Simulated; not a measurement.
## GaP (F-43m): optical mode 1 T2, moving along [110] against strain, fitted and tested on a withheld row

System: GaP (F-43m), 1 P and 1 Ga in the cell. From the study “GaP (F-43m): modes against uniaxial strain along [110]”.

Method: DFT LDA, scalar-relativistic, plane waves, PAW; PAW set soft_1. Settings shared by all rows: cutoff 420 eV. With the field response the log warns that the k mesh is coarse for the force constants too, so the frequencies are to be taken as unconverged. These are harmonic frequencies at zero temperature: anharmonic shifts, linewidths and thermal expansion are left out. The PAW files were made for PBE; the program adapts parts of them to the functional of the run, but their partial waves stay those of PBE, an approximation that was not tested in this session. Only the zone centre was solved, so an instability at another wavevector cannot show here.

Without the LO-TO term; optical modes are counted from below at rest and tracked from member to member by their patterns, and modes that stay within 0.3 cm⁻¹ of each other stand once; labels, where given, are those at rest; the edges not held and the atoms are relaxed in each cell.

The table, with one value held back:

```
strain (%)  optical mode 1 T2, moving along [110] (cm⁻¹)
        -4                                        376.84
        -3                                        374.62
        -2                                        371.86
        -1                                        368.65
         0                                        364.97
         1                                             ?
         2                                        356.21
         3                                        351.16
         4                                        345.67
```

Q: Choose a law, fit it, and give the withheld optical mode 1 T2, moving along [110] (strain = 1 %).

**Law.** A mode that keeps its pattern shifts smoothly with strain, linearly at first; a cubic holds the slope and its change. In symbols, ω = c0 + c1 x + c2 x² + c3 x³, x in %, with optical mode 1 T2, moving along [110] in cm⁻¹.

**Fit.** Least squares on 8 rows gives c0 = 364.967, c1 = -3.9212, c2 = -0.23174 and c3 = 0.0015173.

```
strain (%)  computed      fit  computed − fit
        -4    376.84  376.847          -0.007
        -3    374.62  374.604           0.016
        -2    371.86  371.870          -0.010
        -1    368.65  368.655          -0.005
         0    364.97  364.967           0.003
         2    356.21  356.210           0.000
         3    351.16  351.159           0.001
         4    345.67  345.671          -0.001
```

At zero strain the mode shifts by -3.92 cm⁻¹, or -1.07 %, for each percent of strain.

**Prediction.** At strain = 1 % the law predicts 360.816 cm⁻¹. The computed value is 360.81 cm⁻¹, within one unit of its last digit of the prediction. The row lies between fitted rows, so this is an interpolation. The miss is of the size of the rounding of the printed values.

Measured cost of this study's runs, whether or not they are used above (LDA, GaP, 2 atoms, cutoff 420 eV), all on 4 threads of Arm Neoverse V1, shared host:

| run | k-mesh | runs | wall time |
| --- | --- | --- | --- |
| cell relaxation | 8×8×8 | 1 | 3.4 s |
| cell relaxation | 12×12×12 | 9 | 3 to 24 s each |
| DFPT phonons | 12×12×12 | 9 | 32 to 36 s each |

[Logs are printed without paths, hosts, clocks, repeated set-up lines and the standing remarks that a program may print on its own settings, such as how far it seeks lower states.]

[Hosts, paths, dates, database ids (printed as entryN), source tags and the programs' standing remarks are cut or masked in the printed files.]
